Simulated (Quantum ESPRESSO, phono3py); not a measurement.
# SrCl2 (Fm-3m): thermal conductivity from displaced supercells, part 9 of 11

How well does the lattice of SrCl2 conduct heat, and how do the transport settings change the answer?

What experiment has found for this phase:
- thermal conductivity 2.3 W/m/K near room temperature (given in “Predicting the lattice thermal conductivity of solids by solving the Boltzmann transport equation: AFLOW - AAPL an automated, accurate and efficient framework”, 2017, arXiv:1611.05481)

Quantum ESPRESSO 7.5 and phono3py 4.10.0; DFT PBE, scalar-relativistic, plane waves, GBRV ultrasoft pseudopotentials (the session's first sound run).

So far, κ at 300 K (W/m/K): step 11 (relaxation-time solution, third order supercell 2×2×2, pair …) 2.02; step 18 (q-mesh of the transport sums 23×23×23) 2.04; step 19 (q-mesh of the transport sums 29×29×29) 2.08; step 21 (boundary mean free path 1 micrometre) 1.97; step 22 (boundary mean free path 100 micrometre) 2.01.

## (23) Direct solution of the linearised equation, third order supercell 2×2×2, pair cutoff 3.67 Å

Level of this step: DFT PBE, scalar-relativistic, plane waves, GBRV ultrasoft pseudopotentials; phono3py on Quantum ESPRESSO's forces (phono3py).

Solving the linearised equation directly keeps the heat that normal processes pass on between modes; it is dearer, so the mesh may be smaller.

File phono3py.yaml:

```yaml
phono3py:
  version: "4.10.0"
  frequency_unit_conversion_factor: 15.633302
  symmetry_tolerance: 1.00000e-05

physical_unit:
  atomic_mass: "AMU"
  length: "angstrom"
  force: "eV/angstrom"

space_group:
  type: "Fm-3m"
  number: 225
  Hall_symbol: "-F 4 2 3"

primitive_matrix:
- [  1.000000000000000,  0.000000000000000,  0.000000000000000 ]
- [  0.000000000000000,  1.000000000000000,  0.000000000000000 ]
- [  0.000000000000000,  0.000000000000000,  1.000000000000000 ]

supercell_matrix:
- [   2,   0,   0 ]
- [   0,   2,   0 ]
- [   0,   0,   2 ]

# [primitive_cell block left out]
unit_cell:
  lattice:
  - [     0.000000000000000,     3.519622875000001,     3.519622875000001 ] # a
  - [     3.519622875000002,     0.000000000000000,     3.519622875000000 ] # b
  - [     3.519622875000002,     3.519622875000000,     0.000000000000000 ] # c
  points:
  - symbol: Sr # 1
    coordinates: [  0.000000000000000,  0.000000000000000,  0.000000000000000 ]
    mass: 87.620000
    reduced_to: 1
  - symbol: Cl # 2
    coordinates: [  0.250000000000000,  0.250000000000000,  0.250000000000000 ]
    mass: 35.453000
    reduced_to: 2
  - symbol: Cl # 3
    coordinates: [  0.750000000000000,  0.750000000000000,  0.750000000000000 ]
    mass: 35.453000
    reduced_to: 3

# [supercell block left out]
phonon_supercell_matrix:
- [   2,   0,   0 ]
- [   0,   2,   0 ]
- [   0,   0,   2 ]

# [phonon_primitive_cell block left out]
# [phonon_supercell block left out]
nac:
  born_effective_charge:
  - # 1 (Sr)
    - [  2.497200000000000,  0.000000000000000,  0.000000000000000 ]
    - [  0.000000000000000,  2.497200000000000,  0.000000000000000 ]
    - [  0.000000000000000,  0.000000000000000,  2.497200000000000 ]
  - # 2 (Cl)
    - [ -1.248600000000000,  0.000000000000000,  0.000000000000000 ]
    - [  0.000000000000000, -1.248600000000000,  0.000000000000000 ]
    - [  0.000000000000000,  0.000000000000000, -1.248600000000000 ]
  - # 3 (Cl)
    - [ -1.248600000000000,  0.000000000000000,  0.000000000000000 ]
    - [  0.000000000000000, -1.248600000000000,  0.000000000000000 ]
    - [  0.000000000000000,  0.000000000000000, -1.248600000000000 ]
  dielectric_constant:
    - [  2.879700000000000,  0.000000000000000,  0.000000000000000 ]
    - [  0.000000000000000,  2.879700000000000,  0.000000000000000 ]
    - [  0.000000000000000,  0.000000000000000,  2.879700000000000 ]
  unit_conversion_factor: 14.399652
```

Started as:

```
$ phono3py phono3py.yaml --mesh 15 15 15 --lbte --isotope --ts 100 300 600
```

What it wrote:

```text
[banner, memory and clock lines left out]
Rust backend (phonors) using rayon (8 threads).
Running in phono3py.load mode.
Spglib version 2.8.0
----------------------------- General settings -----------------------------
Run mode: conductivity-LBTE
HDF5 data compression filter: gzip
Crystal structure was read from "phono3py.yaml".
Supercell (dim): [2 2 2]
Phonon supercell (dim-fc2): [2 2 2]
Primitive matrix:
  [1. 0. 0.]
  [0. 1. 0.]
  [0. 0. 1.]
Spacegroup: Fm-3m (225)
Use -v option to watch primitive cell, unit cell, and supercell structures.
NAC parameters were read from "phono3py.yaml".
fc3 was read from "fc3.hdf5".
fc2 was read from "fc2.hdf5".
----------------------------- Force constants ------------------------------
Max drift of fc3: 0.00002107 (zyx) 0.00002107 (zyx) 0.00002107 (zxy)
Max drift of fc2: 0.00000000 (yy) 0.00000000 (xx)
--------------------------- Calculation settings ---------------------------
Non-analytical term correction (NAC): True
NAC unit conversion factor:  14.39965
BZ integration: Tetrahedron-method
Temperatures: 100.0  300.0  600.0
Cutoff frequency: 0.01
Mesh sampling: [ 15 15 15 ]
Generating grid system ... [ 15 15 15 ]
fc3-r2q-transformation over three atoms: True
--------------------------- Phonon calculations ----------------------------
  PRB 50, 13035(R) (1994), PRB 55, 10355 (1997)
  G-cutoff distance: 0.94, Number of G-points: 307, Lambda: 0.17
Running harmonic phonon calculations...
------------------- Lattice thermal conductivity (LBTE) -------------------
Running heat capacity calculations...
Running velocity calculations...
Running isotope scattering calculations with tetrahedron method...
======================= Grid point 0 (1/120) =======================
q-point: ( 0.00  0.00  0.00)
Boundary mean free path (millimeter): 1000.000
Mass variance parameters: 6.10e-05 5.83e-04 5.83e-04
Number of triplets: 120
Frequency     group velocity (x, y, z)     |gv|
   0.000   (   0.000    0.000    0.000)    0.000
   0.000   (   0.000    0.000    0.000)    0.000
   0.000   (   0.000    0.000    0.000)    0.000
   3.775   (   0.000    0.000    0.000)    0.000
   3.775   (   0.000    0.000    0.000)    0.000
   3.775   (   0.000    0.000    0.000)    0.000
   5.127   (   0.000    0.000    0.000)    0.000
   5.127   (   0.000    0.000    0.000)    0.000
   5.127   (   0.000    0.000    0.000)    0.000
======================= Grid point 1 (2/120) =======================
q-point: ( 0.07  0.00  0.00)
Boundary mean free path (millimeter): 1000.000
Mass variance parameters: 6.10e-05 5.83e-04 5.83e-04
Number of triplets: 344
Frequency     group velocity (x, y, z)     |gv|
   0.438   ( -15.132   15.132   15.132)   26.210
   0.438   ( -15.132   15.132   15.132)   26.210
   0.625   ( -21.865   21.865   21.865)   37.871
   3.781   (  -0.464    0.464    0.464)    0.804
   3.781   (  -0.464    0.464    0.464)    0.804
   5.111   (   1.158   -1.158   -1.158)    2.005
   5.111   (   1.158   -1.158   -1.158)    2.005
[...]
[117 grid points left out]
======================= Grid point 802 (120/120) =======================
q-point: (-0.27  0.47  0.20)
Boundary mean free path (millimeter): 1000.000
Mass variance parameters: 6.10e-05 5.83e-04 5.83e-04
Number of triplets: 904
Frequency     group velocity (x, y, z)     |gv|
[...]
2.401   (   3.086    0.736   -0.000)    3.173
   2.516   (  -9.159   -6.044    0.000)   10.973
   3.232   (  -2.780   20.528   -0.000)   20.715
   3.401   (   1.976  -18.616    0.000)   18.720
   4.228   (   0.482   24.956   -0.000)   24.960
   4.472   (  -1.514  -24.385    0.000)   24.432
   5.617   (   2.533    7.708   -0.000)    8.114
   5.698   (   0.700   -7.443    0.000)    7.475
=================== End of collection of collisions ===================
- Collision matrix shape (1, 3, 120, 9, 3, 120, 9, 3)
- Averaging collision matrix elements by phonon degeneracy [0.069s]
- Making collision matrix symmetric (Rust) [0.006s]
Diagonalize by scipy.linalg.lapack.dsyev sum=8.1e+01 d=-1.4e-14 [54.534s]
Pinv by ignoring 1014/3240 dims under abs(eig)<1.0e-08 (np.dot) [0.010s]
----------- Thermal conductivity (W/m-k) with tetrahedron method -----------
#  T(K)        xx         yy         zz         yz         xz         xy
  100.0       6.169      6.169      6.169     -0.000      0.000      0.000
  (RTA)       6.062      6.062      6.062     -0.000      0.000      0.000
Diagonalize by scipy.linalg.lapack.dsyev sum=2.3e+02 d=-5.7e-14 [54.414s]
Pinv by ignoring 1014/3240 dims under abs(eig)<1.0e-08 (np.dot) [0.010s]
#  T(K)        xx         yy         zz         yz         xz         xy
  300.0       2.050      2.050      2.050     -0.000      0.000      0.000
  (RTA)       2.015      2.015      2.015     -0.000      0.000      0.000
Diagonalize by scipy.linalg.lapack.dsyev sum=4.6e+02 d=0.0e+00 [55.302s]
Pinv by ignoring 1014/3240 dims under abs(eig)<1.0e-08 (np.dot) [0.012s]
#  T(K)        xx         yy         zz         yz         xz         xy
  600.0       1.029      1.029      1.029     -0.000      0.000      0.000
  (RTA)       1.012      1.012      1.012     -0.000      0.000      0.000
Thermal conductivity related properties were written into
"kappa-m151515.hdf5".
Eigenvalues of collision matrix were written into "coleigs-m151515.hdf5"
Summary of calculation was written in "phono3py.yaml".
```

It took 2.9 min on 8 threads of Arm Neoverse V2, shared host; 3.4 min of CPU time.

Numbers from this step:

| Property | Result |
| --- | --- |
| κ at 300 K | 2.05 W/m/K |
| κ xx, yy, zz at 300 K | 2.05, 2.05, 2.05 W/m/K |

W/m/K. Kappa, by row:

```
T (K)     xx     yy     zz  yz  xz  xy  RTA mean
  100  6.169  6.169  6.169   0   0   0     6.062
  300   2.05   2.05   2.05   0   0   0     2.015
  600  1.029  1.029  1.029   0   0   0     1.012
```

κ at 300 K goes from 2.02 in the base run to 2.05 W/(m K).

## (24) Adding coherences, third order supercell 2×2×2, pair cutoff 3.67 Å

Close branches can carry heat by tunnelling between them, which the particle picture leaves out.

phono3py.yaml is that of step 23.

Started as:

```
$ phono3py phono3py.yaml --mesh 15 15 15 --br --isotope --tt smm19 --ts 100 150 200 300 400 500 600 800
```

What it wrote:

```text
[banner, memory and clock lines left out]
Rust backend (phonors) using rayon (8 threads).
Running in phono3py.load mode.
Spglib version 2.8.0
----------------------------- General settings -----------------------------
Run mode: conductivity-RTA
HDF5 data compression filter: gzip
Crystal structure was read from "phono3py.yaml".
Supercell (dim): [2 2 2]
Phonon supercell (dim-fc2): [2 2 2]
Primitive matrix:
  [1. 0. 0.]
  [0. 1. 0.]
  [0. 0. 1.]
Spacegroup: Fm-3m (225)
Use -v option to watch primitive cell, unit cell, and supercell structures.
NAC parameters were read from "phono3py.yaml".
fc3 was read from "fc3.hdf5".
fc2 was read from "fc2.hdf5".
----------------------------- Force constants ------------------------------
Max drift of fc3: 0.00002107 (zyx) 0.00002107 (zyx) 0.00002107 (zxy)
Max drift of fc2: 0.00000000 (yy) 0.00000000 (xx)
--------------------------- Calculation settings ---------------------------
Non-analytical term correction (NAC): True
NAC unit conversion factor:  14.39965
BZ integration: Tetrahedron-method
Temperature:  100.0  150.0  200.0  300.0  400.0 ... 800.0
Cutoff frequency: 0.01
Mesh sampling: [ 15 15 15 ]
Generating grid system ... [ 15 15 15 ]
fc3-r2q-transformation over three atoms: True
Optional transport type: SMM19
--------------------------- Phonon calculations ----------------------------
  PRB 50, 13035(R) (1994), PRB 55, 10355 (1997)
  G-cutoff distance: 0.94, Number of G-points: 307, Lambda: 0.17
Running harmonic phonon calculations...
-------------------- Lattice thermal conductivity (RTA) --------------------
Running heat capacity calculations...
Running velocity calculations...
Running isotope scattering calculations with tetrahedron method...
======================= Grid point 0 (1/120) =======================
q-point: ( 0.00  0.00  0.00)
Boundary mean free path (millimeter): 1000.000
Mass variance parameters: 6.10e-05 5.83e-04 5.83e-04
Number of triplets: 120
Frequency     group velocity (x, y, z)     |gv|
   0.000   (   0.000    0.000    0.000)    0.000
   0.000   (   0.000    0.000    0.000)    0.000
   0.000   (   0.000    0.000    0.000)    0.000
   3.775   (   0.000    0.000    0.000)    0.000
   3.775   (   0.000    0.000    0.000)    0.000
   3.775   (   0.000    0.000    0.000)    0.000
   5.127   (   0.000    0.000    0.000)    0.000
   5.127   (   0.000    0.000    0.000)    0.000
   5.127   (   0.000    0.000    0.000)    0.000
======================= Grid point 1 (2/120) =======================
q-point: ( 0.07  0.00  0.00)
Boundary mean free path (millimeter): 1000.000
Mass variance parameters: 6.10e-05 5.83e-04 5.83e-04
Number of triplets: 344
Frequency     group velocity (x, y, z)     |gv|
   0.438   ( -15.132   15.132   15.132)   26.210
   0.438   ( -15.132   15.132   15.132)   26.210
   0.625   ( -21.865   21.865   21.865)   37.871
   3.781   (  -0.464    0.464    0.464)    0.804
   3.781   (  -0.464    0.464    0.464)    0.804
   5.111   (   1.158   -1.158   -1.158)    2.005
   5.111   (   1.158   -1.158   -1.158)    2.005
[...]
[117 grid points left out]
======================= Grid point 802 (120/120) =======================
q-point: (-0.27  0.47  0.20)
Boundary mean free path (millimeter): 1000.000
Mass variance parameters: 6.10e-05 5.83e-04 5.83e-04
Number of triplets: 904
Frequency     group velocity (x, y, z)     |gv|
[...]
2.401   (   3.086    0.736   -0.000)    3.173
   2.516   (  -9.159   -6.044    0.000)   10.973
   3.232   (  -2.780   20.528   -0.000)   20.715
   3.401   (   1.976  -18.616    0.000)   18.720
   4.228   (   0.482   24.956   -0.000)   24.960
   4.472   (  -1.514  -24.385    0.000)   24.432
   5.617   (   2.533    7.708   -0.000)    8.114
   5.698   (   0.700   -7.443    0.000)    7.475
=================== End of collection of collisions ===================
----------- Thermal conductivity (W/m-k) with tetrahedron method -----------
#          T(K)        xx         yy         zz         yz         xz         xy
K_intra   100.0       6.062      6.062      6.062     -0.000      0.000      0.000
K_intra   150.0       4.012      4.012      4.012     -0.000      0.000      0.000
K_intra   200.0       3.013      3.013      3.013     -0.000      0.000      0.000
K_intra   300.0       2.015      2.015      2.015     -0.000      0.000      0.000
K_intra   400.0       1.514      1.514      1.514     -0.000      0.000      0.000
K_intra   500.0       1.213      1.213      1.213     -0.000      0.000      0.000
K_intra   600.0       1.012      1.012      1.012     -0.000      0.000      0.000
K_intra   800.0       0.759      0.759      0.759     -0.000      0.000      0.000

K_inter   100.0       0.163      0.163      0.163     -0.000      0.000      0.000
K_inter   150.0       0.176      0.176      0.176     -0.000      0.000      0.000
K_inter   200.0       0.186      0.186      0.186     -0.000      0.000      0.000
K_inter   300.0       0.198      0.198      0.198     -0.000      0.000      0.000
K_inter   400.0       0.204      0.204      0.204     -0.000      0.000      0.000
K_inter   500.0       0.208      0.208      0.208     -0.000      0.000      0.000
K_inter   600.0       0.209      0.209      0.209     -0.000      0.000      0.000
K_inter   800.0       0.209      0.209      0.209     -0.000      0.000      0.000

K_TOT     100.0       6.226      6.226      6.226     -0.000      0.000      0.000
K_TOT     150.0       4.188      4.188      4.188     -0.000      0.000      0.000
K_TOT     200.0       3.199      3.199      3.199     -0.000      0.000      0.000
K_TOT     300.0       2.213      2.213      2.213     -0.000      0.000      0.000
K_TOT     400.0       1.719      1.719      1.719     -0.000      0.000      0.000
K_TOT     500.0       1.420      1.420      1.420     -0.000      0.000      0.000
K_TOT     600.0       1.221      1.221      1.221     -0.000      0.000      0.000
K_TOT     800.0       0.969      0.969      0.969     -0.000      0.000      0.000

Thermal conductivity related properties were written into
"kappa-m151515.hdf5".
Summary of calculation was written in "phono3py.yaml".
```

Elapsed: 5 s, on 8 threads; 33 s of CPU time.

Numbers from this step:

| Item | Value |
| --- | --- |
| κ at 300 K | 2.213 W/m/K |
| κ xx, yy, zz at 300 K | 2.213, 2.213, 2.213 W/m/K |

W/m/K. Kappa, by row:

```csv
T (K),xx,yy,zz,yz,xz,xy,intra mean,inter mean
100,6.226,6.226,6.226,0,0,0,6.062,0.1633
150,4.188,4.188,4.188,0,0,0,4.012,0.176
200,3.199,3.199,3.199,0,0,0,3.013,0.186
300,2.213,2.213,2.213,0,0,0,2.015,0.1981
400,1.719,1.719,1.719,0,0,0,1.514,0.2044
500,1.42,1.42,1.42,0,0,0,1.213,0.2076
600,1.221,1.221,1.221,0,0,0,1.012,0.2091
800,0.9686,0.9686,0.9686,0,0,0,0.7594,0.2091
```

κ at 300 K goes from 2.02 in the base run to 2.21 W/(m K).

## (25) Gaussian smearing, third order supercell 2×2×2, pair cutoff 3.67 Å

A Gaussian replaces the tetrahedron method for energy conservation; its width must match the mesh.

phono3py.yaml is that of step 24.

Started as:

```
$ phono3py phono3py.yaml --mesh 15 15 15 --br --isotope --sigma 0.01 --ts 100 300 600
```

What it wrote:

```text
[banner, memory and clock lines left out]
Rust backend (phonors) using rayon (8 threads).
Running in phono3py.load mode.
Spglib version 2.8.0
----------------------------- General settings -----------------------------
Run mode: conductivity-RTA
HDF5 data compression filter: gzip
Crystal structure was read from "phono3py.yaml".
Supercell (dim): [2 2 2]
Phonon supercell (dim-fc2): [2 2 2]
Primitive matrix:
  [1. 0. 0.]
  [0. 1. 0.]
  [0. 0. 1.]
Spacegroup: Fm-3m (225)
Use -v option to watch primitive cell, unit cell, and supercell structures.
NAC parameters were read from "phono3py.yaml".
fc3 was read from "fc3.hdf5".
fc2 was read from "fc2.hdf5".
----------------------------- Force constants ------------------------------
Max drift of fc3: 0.00002107 (zyx) 0.00002107 (zyx) 0.00002107 (zxy)
Max drift of fc2: 0.00000000 (yy) 0.00000000 (xx)
--------------------------- Calculation settings ---------------------------
Non-analytical term correction (NAC): True
NAC unit conversion factor:  14.39965
BZ integration: Smearing=0.01
Temperature:  100.0  300.0  600.0
Cutoff frequency: 0.01
Mesh sampling: [ 15 15 15 ]
Generating grid system ... [ 15 15 15 ]
fc3-r2q-transformation over three atoms: True
--------------------------- Phonon calculations ----------------------------
  PRB 50, 13035(R) (1994), PRB 55, 10355 (1997)
  G-cutoff distance: 0.94, Number of G-points: 307, Lambda: 0.17
Running harmonic phonon calculations...
-------------------- Lattice thermal conductivity (RTA) --------------------
Running heat capacity calculations...
Running velocity calculations...
Running isotope scattering calculations sigma=0.01...
======================= Grid point 0 (1/120) =======================
q-point: ( 0.00  0.00  0.00)
Boundary mean free path (millimeter): 1000.000
Mass variance parameters: 6.10e-05 5.83e-04 5.83e-04
Number of triplets: 120
Frequency     group velocity (x, y, z)     |gv|
   0.000   (   0.000    0.000    0.000)    0.000
   0.000   (   0.000    0.000    0.000)    0.000
   0.000   (   0.000    0.000    0.000)    0.000
   3.775   (   0.000    0.000    0.000)    0.000
   3.775   (   0.000    0.000    0.000)    0.000
   3.775   (   0.000    0.000    0.000)    0.000
   5.127   (   0.000    0.000    0.000)    0.000
   5.127   (   0.000    0.000    0.000)    0.000
   5.127   (   0.000    0.000    0.000)    0.000
======================= Grid point 1 (2/120) =======================
q-point: ( 0.07  0.00  0.00)
Boundary mean free path (millimeter): 1000.000
Mass variance parameters: 6.10e-05 5.83e-04 5.83e-04
Number of triplets: 344
Frequency     group velocity (x, y, z)     |gv|
   0.438   ( -15.132   15.132   15.132)   26.210
   0.438   ( -15.132   15.132   15.132)   26.210
   0.625   ( -21.865   21.865   21.865)   37.871
   3.781   (  -0.464    0.464    0.464)    0.804
   3.781   (  -0.464    0.464    0.464)    0.804
   5.111   (   1.158   -1.158   -1.158)    2.005
   5.111   (   1.158   -1.158   -1.158)    2.005
[...]
[117 grid points left out]
======================= Grid point 802 (120/120) =======================
q-point: (-0.27  0.47  0.20)
Boundary mean free path (millimeter): 1000.000
Mass variance parameters: 6.10e-05 5.83e-04 5.83e-04
Number of triplets: 904
Frequency     group velocity (x, y, z)     |gv|
[...]
2.401   (   3.086    0.736   -0.000)    3.173
   2.516   (  -9.159   -6.044    0.000)   10.973
   3.232   (  -2.780   20.528   -0.000)   20.715
   3.401   (   1.976  -18.616    0.000)   18.720
   4.228   (   0.482   24.956   -0.000)   24.960
   4.472   (  -1.514  -24.385    0.000)   24.432
   5.617   (   2.533    7.708   -0.000)    8.114
   5.698   (   0.700   -7.443    0.000)    7.475
=================== End of collection of collisions ===================
----------- Thermal conductivity (W/m-k) for sigma=0.01 -----------
#  T(K)        xx         yy         zz         yz         xz         xy
  100.0       6.162      6.162      6.162     -0.000      0.000      0.000
  300.0       2.050      2.050      2.050     -0.000      0.000      0.000
  600.0       1.030      1.030      1.030     -0.000      0.000      0.000

Thermal conductivity related properties and sigma 0.01
were written into "kappa-m151515-s0.01.hdf5".
Summary of calculation was written in "phono3py.yaml".
```

Run time: 3.4 s. Hardware: 8 threads.

This step gave:

```
κ at 300 K            : 2.05 W/m/K
κ xx, yy, zz at 300 K : 2.05, 2.05, 2.05 W/m/K
```

W/m/K. Kappa, by row:

```
T (K)     xx     yy     zz  yz  xz  xy
  100  6.162  6.162  6.162   0   0   0
  300   2.05   2.05   2.05   0   0   0
  600   1.03   1.03   1.03   0   0   0
```

With a width of 0.01 THz κ at 300 K is 2.05 W/(m K), +1.7 % from the tetrahedron value.

(Part 9 of 11 ends here.)

[Logs are printed without paths, hosts, clocks, repeated set-up lines and the standing remarks that a program may print on its own settings, such as how far it seeks lower states.]

[Hosts, paths, dates, database ids (printed as entryN), source tags and the programs' standing remarks are cut or masked in the printed files.]

[A step with changed settings may run another functional than the one named; its input shows which.]

[Of the runs on displaced cells, only some may be shown.]
